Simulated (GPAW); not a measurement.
# Second-order optical response of KS3Br (model structure)

Wanted: χ(2) of KS3Br (model structure) below and across the gap. The structure is a model built here, which may or may not match a known phase. It was built so: All Cl replaced by Br and O replaced by S in the R3m structure of KClO3. The cell given below was relaxed beforehand with the unnamed code.

Calculated with GPAW 26.7.0; DFT, LDA, plane-wave PAW (GPAW data sets), scalar-relativistic, independent-particle second-harmonic generation.

### 1. The starting structure

Symmetry: R3m, No. 160, trigonal system. Conventional cell: a = 7.137 Å, b = 7.137 Å, c = 9.401 Å, α = 90.00°, β = 90.00°, γ = 120.00°. Nearest to Br lie 3 S at 2.91 Å and 1 K at 3.06 Å. Nearest to K lie 1 Br at 3.06 Å and 9 S at 3.12 to 3.67 Å. S has 2 S at 2.12 Å and 3 K at 3.12 to 3.67 Å nearest. All Cl replaced by Br and O replaced by S in the R3m structure of KClO3. Farther neighbours and most contacts between anions are not listed.

### 2. Ground state

First the ground state: is it a metal or has it a gap?

This step: DFT, LDA, plane-wave PAW (GPAW data sets), scalar-relativistic, ground state (GPAW 26.7.0).

gs.py reads:

```python
from ase import Atoms
from ase.dft.bandgap import bandgap
from gpaw import GPAW, PW, FermiDirac

atoms = Atoms(['Br', 'K', 'S', 'S', 'S'],
              cell=[[3.56844815, 2.06024450, 3.13351222],
                    [-3.56844815, 2.06024450, 3.13351222],
                    [0.00000000, -4.12048900, 3.13351222]],
              scaled_positions=[[0.58119063, 0.58119063, 0.58119063],
                                [0.90672641, 0.90672641, 0.90672641],
                                [0.31150227, 0.31150227, 0.01404242],
                                [0.31150227, 0.01404242, 0.31150227],
                                [0.01404242, 0.31150227, 0.31150227]],
              pbc=[True, True, True])
atoms.calc = GPAW(mode=PW(400), xc='LDA', kpts={'size': (5, 5, 5), 'gamma': True},
                  occupations=FermiDirac(0.05), maxiter=150, txt='gs.txt')
print('energy (eV)', atoms.get_potential_energy())
print('Fermi level (eV)', atoms.calc.get_fermi_level())
print('valence electrons', atoms.calc.get_number_of_electrons())
print('gap (eV)', bandgap(atoms.calc, output=None)[0])
print('direct gap (eV)', bandgap(atoms.calc, direct=True, output=None)[0])
atoms.calc.write('gs.gpw')
```

Started as:

```bash
OMP_NUM_THREADS=1 python gs.py
```

Numbers of over 12 decimals in the logs are rounded to 6 here.

Output:

```text
__  _  _
 | _ |_)|_||  |
 |__||  | ||/\| - 26.7.0

Versions:
  Python: 3.12.14
  ASE:    3.29.0
  Numpy:  2.5.5
  Scipy:  1.18.1
  Libxc:  7.0.0

Input parameters:
  mode=PW(ecut=400.0),
  kpts=MonkhorstPack(size=(5, 5, 5), gamma=True),
  maxiter=150,
  occupations=Occupations(name='fermi-dirac', width=0.05, fixmagmom=False),
  xc=XC(name='LDA')

Diagonalizing LCAO Hamiltonian
Converting LCAO to pw mode

          K

[...]
|         19 |         5.253 |     0.000 |
|         20 |         6.281 |     0.000 |

Gap: 1.235 eV
Transition (v -> c):
  (s=0, k=14, n=16, [0.40, 0.40, -0.40]) -> (s=0, k=9, n=17, [0.40, 0.00, 0.00])
Direct/indirect transitions are different
Direct gap: 1.428 eV
Transition at: (s=0, k=9, n=16, [0.40, 0.00, 0.00])

--- standard output ---
energy (eV) -18.738251
Fermi level (eV) 2.980363
valence electrons 34.0
gap (eV) 1.234957
direct gap (eV) 1.427694
[key lines of the parts left out:]
Converged in 9 steps
Free energy:     -18.738252
dipole moment: (-0.000000, 0.000000, -14.499021)  # |e|*Ang
```

The job ended after 16 s (1 thread of Arm Neoverse V1, shared host; peak memory 0.17 GiB).

Numbers from this step:

* energy: -18.74 eV
* Fermi energy: 2.980 eV
* gap on the k-mesh: 1.235 eV
* direct gap on the mesh: 1.428 eV
* electrons: 34

There is a gap, 1.23 eV on this mesh (points off the mesh can give less).

### 3. Momentum matrix elements

First the matrix elements, on the mesh without point-group folding.

This step: DFT, LDA, plane-wave PAW (GPAW data sets), scalar-relativistic, bands at fixed density, momentum matrix elements (GPAW 26.7.0).

nlo.py reads:

```python
from ase.dft.bandgap import bandgap
from gpaw import GPAW, FermiDirac
from gpaw.nlopt.matrixel import make_nlodata

calc = GPAW('gs.gpw').fixed_density(kpts={'size': (6, 6, 6), 'gamma': True}, nbands=42, convergence={'bands': 36},
                                    occupations=FermiDirac(0.001), symmetry={'point_group': False, 'time_reversal': True}, txt='nlo.txt')
print('gap (eV)', bandgap(calc, output=None)[0])
print('direct gap (eV)', bandgap(calc, direct=True, output=None)[0])
calc.write('nlo.gpw', mode='all')
make_nlodata('nlo.gpw', ni=0, nf=36).write('mml.npz')
```

Started as:

```bash
OMP_NUM_THREADS=1 python nlo.py
```

Output:

```text
Diagonalizing LCAO Hamiltonian
Converting LCAO to pw mode
convergence criteria:
- Maximum integral of absolute [eigenst]ate change: 4e-08 eV^2 / valence electron
maximum number of iterations: 150

SCF iterations
|iter     |      energy | eigst |  dens |
|iter:   1||             | +2.79 |       |
|iter:   2||             | +1.51 |       |
|iter:   3||             | +0.69 |       |
[...]
|iter:  15||             | -6.56 |       |
|iter:  16||             | -7.06 |       |
|iter:  17||             | -7.49c|       |
SCF steps: 17
  __  _  _
 | _ |_)|_||  |
[...]
Timing:                                       incl.     excl.
--------------------------------------------------------------------
Compute the momentum matrix elements:         8.200     0.005   0.1% |
 Contribution from PAW corrections:           2.595     2.595  31.6% |------------|
 Contribution from pseudo wave functions:     5.601     5.601  68.3% |--------------------------|
Get energies and fermi levels:                0.000     0.000   0.0% |
Other:                                        0.000     0.000   0.0% |
--------------------------------------------------------------------
Total:                                                  8.200 100.0%
```

Elapsed: 5.3 min, on 1 thread; peak memory 0.45 GiB.

Numbers from this step:

* direct gap on the mesh: 1.342 eV

### 4. Second-harmonic generation

χ(2) couples two photons to one and vanishes in a crystal with a centre of inversion.

This step: DFT, LDA, plane-wave PAW (GPAW data sets), scalar-relativistic, independent-particle second-harmonic generation (GPAW 26.7.0).

shg.py reads:

```python
import numpy as np
from gpaw.mpi import world
from gpaw.nlopt.basic import NLOData
from gpaw.nlopt.shg import get_shg

nlodata = NLOData.load('mml.npz', comm=world)
w = np.linspace(0.05, 6, 121)
for pol in ['xxy', 'xxz', 'zxx', 'zzz']:
    x = get_shg(nlodata, freqs=w, eta=0.05, pol=pol, eshift=0, gauge='lg', out_name=f'shg_{pol}.npy')
    np.savetxt(f'shg_{pol}.txt', np.c_[w, x[1].real * 1e12, x[1].imag * 1e12], fmt='%.5g', header='eV, Re and Im chi(2) in pm/V')
```

Started as:

```bash
OMP_NUM_THREADS=1 python shg.py
```

Output:

```text

--- standard output ---
Calculating SHG spectrum (in 1 cores).
Calculation in the lg gauge for element xxy.
At least 39.87 MB of memory is required.
63.603271484375s |----------------------------------------| Time: 31.742s
Timing:                                   incl.     excl.
----------------------------------------------------------------
Compute generalized derivative:           0.039     0.039   0.1% |
Gather data from cores:                   0.000     0.000   0.0% |
Load and distribute the data:             0.000     0.000   0.0% |
[...]
Timing:                                   incl.     excl.
----------------------------------------------------------------
Compute generalized derivative:           0.013     0.013   0.0% |
Gather data from cores:                   0.000     0.000   0.0% |
Load and distribute the data:             0.000     0.000   0.0% |
Position matrix elements calculation:     0.012     0.012   0.0% |
Sum over bands:                          31.608    31.608  99.9% |---------------------------------------|
Other:                                    0.006     0.006   0.0% |
----------------------------------------------------------------
Total:                                             31.638 100.0%
```

Run time: 2.1 min. Hardware: 1 thread; peak memory 0.1 GiB.

This step gave:

```
largest chi(2) component at low energy : 236.8 pm/V
largest chi(2) at a resonance          : 1167 pm/V
```

Table of |χ(2)(−2ω;ω,ω)| by pump photon energy:

```csv
pump photon energy (eV),xxy (pm/V),xxz (pm/V),zxx (pm/V),zzz (pm/V)
0.25,248,45.6,32.1,29.2
0.50,295,58.5,40.9,47.7
0.75,432,104,82.0,186
1.00,586,54.8,11.0,127
1.25,835,159,87.5,107
1.50,481,177,99.3,94.0
1.75,318,72.9,97.8,64.0
2.00,566,83.9,75.7,36.9
2.25,1102,106,63.0,19.2
2.50,877,110,169,40.3
2.75,108,164,177,19.7
3.00,819,112,168,54.1
3.25,923,95.0,190,67.4
3.50,768,89.7,28.5,94.8
3.75,549,129,163,138
4.00,852,119,172,45.2
4.25,258,18.5,84.6,33.4
4.50,164,67.1,85.8,53.7
4.75,47.7,20.3,36.2,53.7
5.00,69.2,10.4,74.1,64.4
5.25,38.5,18.0,79.3,35.3
5.50,53.0,6.64,65.8,77.3
5.75,167,28.9,143,56.4
6.00,133,19.8,76.5,43.2
```

### 5. Scissors in SHG of 1 eV

A scissors shift moves all empty bands up rigidly, as a cheap stand-in for the quasiparticle correction.

shg.py reads:

```python
import numpy as np
from gpaw.mpi import world
from gpaw.nlopt.basic import NLOData
from gpaw.nlopt.shg import get_shg

nlodata = NLOData.load('mml.npz', comm=world)
w = np.linspace(0.05, 6, 121)
for pol in ['xxy', 'xxz']:
    x = get_shg(nlodata, freqs=w, eta=0.2, pol=pol, eshift=1, gauge='lg', out_name=f'shg_{pol}.npy')
    np.savetxt(f'shg_{pol}.txt', np.c_[w, x[1].real * 1e12, x[1].imag * 1e12], fmt='%.5g', header='eV, Re and Im chi(2) in pm/V')
```

Started as:

```bash
OMP_NUM_THREADS=1 python shg.py
```

Output:

```text

--- standard output ---
Calculating SHG spectrum (in 1 cores).
Calculation in the lg gauge for element xxy.
At least 39.87 MB of memory is required.
64.057728s |----------------------------------------| Time: 31.932s
Timing:                                   incl.     excl.
----------------------------------------------------------------
Compute generalized derivative:           0.039     0.039   0.1% |
Gather data from cores:                   0.000     0.000   0.0% |
Load and distribute the data:             0.000     0.000   0.0% |
[...]
Timing:                                   incl.     excl.
----------------------------------------------------------------
Compute generalized derivative:           0.038     0.038   0.1% |
Gather data from cores:                   0.000     0.000   0.0% |
Load and distribute the data:             0.000     0.000   0.0% |
Position matrix elements calculation:     0.014     0.014   0.0% |
Sum over bands:                          31.913    31.913  99.8% |---------------------------------------|
Other:                                    0.005     0.005   0.0% |
----------------------------------------------------------------
Total:                                             31.970 100.0%
```

The job ended after 65 s (1 thread; peak memory 0.1 GiB).

Read-outs, printed or worked out from the files:

```
largest chi(2) component at low energy : 123.1 pm/V
largest chi(2) at a resonance          : 484.0 pm/V
```

Table of |χ(2)(−2ω;ω,ω)| by pump photon energy:

| pump photon energy (eV) | xxy (pm/V) | xxz (pm/V) |
| --- | --- | --- |
| 0.2 | 125 | 21.1 |
| 0.4 | 130 | 22.2 |
| 0.6 | 141 | 24.3 |
| 0.8 | 158 | 27.8 |
| 1.0 | 187 | 33.8 |
| 1.2 | 231 | 40.6 |
| 1.4 | 282 | 38.7 |
| 1.6 | 320 | 48.8 |
| 1.8 | 365 | 74.4 |
| 2.0 | 314 | 84.7 |
| 2.2 | 289 | 74.0 |
| 2.4 | 367 | 63.9 |
| 2.6 | 446 | 45.4 |
| 2.8 | 481 | 37.3 |
| 3.0 | 409 | 31.5 |
| 3.2 | 330 | 47.9 |
| 3.4 | 307 | 66.4 |
| 3.6 | 392 | 58.7 |
| 3.8 | 438 | 44.8 |
| 4.0 | 348 | 31.1 |
| 4.2 | 286 | 31.9 |
| 4.4 | 346 | 49.4 |
| 4.6 | 340 | 59.9 |
| 4.8 | 218 | 34.3 |
| 5.0 | 128 | 8.65 |
| 5.2 | 89.8 | 6.03 |
| 5.4 | 94.4 | 6.18 |
| 5.6 | 73.2 | 7.46 |
| 5.8 | 45.7 | 10.0 |
| 6.0 | 37.5 | 9.11 |

The low-energy χ(2) xxy goes from 237 to 123 pm/V, at about the same cost with the bands' step included (this step alone took 65 s, against 2.1 min).

### 6. Summary of results

```yaml
largest_chi_2_component_at_low_energy_second_harmonic_generation_xxy: 237 pm/V
largest_chi_2_component_at_low_energy_scissors_in_shg_of_1_ev_xxy: 123 pm/V
```

**Reading.** χ(2) at low energy, read on the largest component that both runs hold, moves in “scissors in SHG of 1 eV” (-48 %). The largest component at low energy is 237 pm/V; the highest resonance of the components run reaches 1167 pm/V on the program's fine grid, a height that hangs on mesh and broadening. Heights and fine structure depend on the k-mesh and the broadening typed. These are independent-particle sums without local fields or excitons; the scissors shift is typed, and χ(2) falls as the gap grows. Far below the gap xxz and zxx should agree (Kleinman symmetry); they don't here, so these values are doubtful. Second-order sums converge slowly in k, and this mesh is coarse, so single components can be off by a large factor. Besides steps told in other documents, this task had 1 run with a known fault of program or setting; those not told in a step above aren't shown.

[Machine, clock and banner lines and Python warnings are left out of the logs.]

[Logs are printed without paths, hosts, clocks, repeated set-up lines and the standing remarks that a program may print on its own settings, such as how far it seeks lower states.]

[Hosts, paths, dates, database ids (printed as entryN), source tags and the programs' standing remarks are cut or masked in the printed files.]
